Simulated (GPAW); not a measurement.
**WO3 (Pm-3m): G0W0 on several meshes in GPAW**

Aim: the GW shift of WO3 (Pm-3m) against the k mesh.

Method: LDA and many-body steps on it, plane waves, in GPAW 26.7.0.

This is a report of a sequence of runs, with most program output left out.

**1. Starting point**

Symmetry: Pm-3m, No. 221, cubic system. The conventional cell has a = 3.806 Å, b = 3.806 Å, c = 3.806 Å, α = 90.00°, β = 90.00°, γ = 90.00°. Nearest to W lie 6 O at 1.90 Å. Nearest to O lie 2 W at 1.90 Å. Farther neighbours and most contacts between anions are not listed.

As a file:

```cif
data_structure
_symmetry_space_group_name_H-M 'P 1'
_symmetry_Int_Tables_number 1
_cell_length_a 3.8062
_cell_length_b 3.8062
_cell_length_c 3.8062
_cell_angle_alpha 90.000
_cell_angle_beta 90.000
_cell_angle_gamma 90.000
_cell_volume 55.14
loop_
_atom_site_label
_atom_site_type_symbol
_atom_site_fract_x
_atom_site_fract_y
_atom_site_fract_z
_atom_site_occupancy
W1 W 0.00000 0.00000 0.00000 1
O2 O 0.00000 0.00000 0.50000 1
O3 O 0.00000 0.50000 0.00000 1
O4 O 0.50000 0.00000 0.00000 1
```

The cell and positions are those that the Materials Project relaxed with its own functionals (PBE, PBE+U or r2SCAN), kept fixed. Spin-orbit coupling is left out unless a step names it.

**2. Empty states on the mesh, 4×4×4 mesh, 364 bands**

This step: GPAW 26.7.0; DFT, LDA, plane waves, PAW.

The sums over transitions need many empty states on a uniform mesh; this step solves for them.

run.py reads:

```python
import json
import numpy as np
from gpaw.mpi import world
from gpaw import GPAW

calc = GPAW('gs.gpw').fixed_density(kpts={'size': (4, 4, 4), 'gamma': True},
    parallel={'domain': 1, 'band': 1},
    txt='nscf.txt')
calc.diagonalize_full_hamiltonian(nbands=364)
calc.write('full.gpw', mode='all')
res = {}
kpts = calc.get_ibz_k_points()
res['kpts'] = kpts
res['eigenvalues'] = [calc.get_eigenvalues(kpt=k) for k in range(len(kpts))]
res['n_electrons'] = calc.get_number_of_electrons()

if world.rank == 0:
    with open('result.json', 'w') as f:
        json.dump(res, f, default=lambda x: x.tolist())
```

On the command line:

```sh
$ mpirun -n 4 gpaw python run.py
```

Wall time 22 s (4 MPI ranks of Arm Neoverse V2, shared host); peak memory 1.8 GiB.

This step gave:

* gap: 0.4947 eV
* k of the valence top: 0.5, 0.5, 0.5
* k of the conduction bottom: 0, 0, 0
* least direct gap: 1.568 eV
* k points computed: 10
* lowest point of the top converged band, above the valence top: 189.4029 eV

On this mesh the gap is 0.495 eV.

**3. 4×4×4**

G0W0 replaces the xc potential by the self-energy, built once from these orbitals. Only a window of levels is corrected, while the sums run over the empty bands that the input names.

This step: G0W0 on LDA, plane waves, PAW.

run.py reads:

```python
import json
import numpy as np
from gpaw.mpi import world
from gpaw.response.g0w0 import G0W0

gw = G0W0('full.gpw',
    filename='gw',
    kpts=[0, 9],
    bands=(14, 18),
    ecut=60,
    nbands=58,
    integrate_gamma='WS',
    ppa=True)
gw.calculate()
res = {mode: {k: v for k, v in r.items() if k != 'sigma_eskwn'}
       for mode, r in gw.all_results.items()}

if world.rank == 0:
    with open('result.json', 'w') as f:
        json.dump(res, f, default=lambda x: x.tolist())
```

On the command line:

```sh
$ mpirun -n 4 gpaw python run.py
```

Elapsed: 17 s, on 4 MPI ranks; peak memory 1.4 GiB; 66 s of CPU time.

This step gave:

```yaml
g0w0_gap_on_the_points_computed: 1.497 eV
least_direct_g0w0_gap_on_the_computed_points: 2.612 eV
z_at_the_valence_top: 0.7465
z_at_the_conduction_bottom: 0.8104
starting_gap_on_the_mesh: 0.4947 eV
k_of_the_valence_top: 0.5, 0.5, 0.5
k_of_the_conduction_bottom: 0, 0, 0
```

The gap on the mesh goes from 0.49 eV to 1.50 eV, a correction of +1.00 eV.

**4. Empty states on the mesh, 6×6×6 mesh, 68 bands**

This step: DFT, LDA, plane waves, PAW.

run.py reads:

```python
import json
import numpy as np
from gpaw.mpi import world
from gpaw import GPAW

calc = GPAW('gs.gpw').fixed_density(kpts={'size': (6, 6, 6), 'gamma': True},
    nbands=79,
    convergence={'bands': 68},
    txt='nscf.txt')
calc.write('full.gpw', mode='all')
res = {}
kpts = calc.get_ibz_k_points()
res['kpts'] = kpts
res['eigenvalues'] = [calc.get_eigenvalues(kpt=k) for k in range(len(kpts))]
res['n_electrons'] = calc.get_number_of_electrons()

if world.rank == 0:
    with open('result.json', 'w') as f:
        json.dump(res, f, default=lambda x: x.tolist())
```

On the command line:

```sh
$ mpirun -n 4 gpaw python run.py
```

Run time: 17 s. Hardware: 4 MPI ranks; peak memory 0.79 GiB.

This step gave:

| Property | Result |
| --- | --- |
| gap | 0.4947 eV |
| k of the valence top | 0.5, 0.5, 0.5 |
| k of the conduction bottom | 0, 0, 0 |
| least direct gap | 1.568 eV |
| k points computed | 20 |
| lowest point of the top converged band, above the valence top | 49.73 eV |

On this mesh the gap is 0.495 eV.

**5. 6×6×6**

This step: G0W0 on LDA, plane waves, PAW.

run.py reads:

```python
import json
import numpy as np
from gpaw.mpi import world
from gpaw.response.g0w0 import G0W0

gw = G0W0('full.gpw',
    filename='gw',
    kpts=[0, 19],
    bands=(14, 18),
    ecut=60,
    nbands=58,
    integrate_gamma='WS',
    ppa=True)
gw.calculate()
res = {mode: {k: v for k, v in r.items() if k != 'sigma_eskwn'}
       for mode, r in gw.all_results.items()}

if world.rank == 0:
    with open('result.json', 'w') as f:
        json.dump(res, f, default=lambda x: x.tolist())
```

On the command line:

```sh
$ mpirun -n 4 gpaw python run.py
```

Elapsed: 66 s, on 4 MPI ranks; peak memory 1.9 GiB; 4.4 min of CPU time.

Numbers from this step:

```yaml
g0w0_gap_on_the_points_computed: 1.478 eV
least_direct_g0w0_gap_on_the_computed_points: 2.588 eV
z_at_the_valence_top: 0.7459
z_at_the_conduction_bottom: 0.8120
starting_gap_on_the_mesh: 0.4947 eV
k_of_the_valence_top: 0.5, 0.5, 0.5
k_of_the_conduction_bottom: 0, 0, 0
```

Against G0W0 in GPAW (4×4×4 mesh, 58 bands, screening to 60 eV, Godby-Needs plasmon pole), the gap moves by −0.019 eV.

**6. Side by side**

Times are wall times on 4 MPI ranks of Arm Neoverse V2, shared host, good to a factor of about two.

```csv
run,mesh,bands,screening cutoff (eV),DFT gap (eV),gap on the mesh (eV),direct (eV),time
4×4×4,4×4×4,58,60,0.495,1.497,2.612,17 s
6×6×6,6×6×6,58,60,0.495,1.478,2.588,66 s
```

**7. What came out**

```yaml
4x4x4: 1.497 eV
6x6x6: 1.478 eV
known_limits: not at the basis limit; no spin-orbit coupling; coarse k mesh
```

6×6×6: −0.019 eV against 4×4×4. Bands and cutoff are finite, so the gap is not at the basis limit. The miss can reach some tenths of an eV and take either sign; the mesh is an error of its own. These stock PAW sets were not made for GW; the filled d or f shell of W lies in the frozen core, which bears on start and correction. In the G0W0 runs levels were corrected at 2 k points alone, so a gap called «on the mesh» is the least over those, and an edge elsewhere would be missed. The 4×4×4 mesh is coarse for this cell, which bears on the long-range parts of exchange and screening. The many-body steps are scalar-relativistic: spin-orbit coupling is not in them.

[Paths, hosts, dates, memory and timing lines, banners, echoed tables and standing remarks are left out of the program output.]

[Logs are printed without paths, hosts, clocks, repeated set-up lines and the standing remarks that a program may print on its own settings, such as how far it seeks lower states.]

[Runs of the session that timed out or met a known fault of the program may be left out.]

[Hosts, paths, dates, database ids (printed as entryN), source tags and the programs' standing remarks are cut or masked in the printed files.]
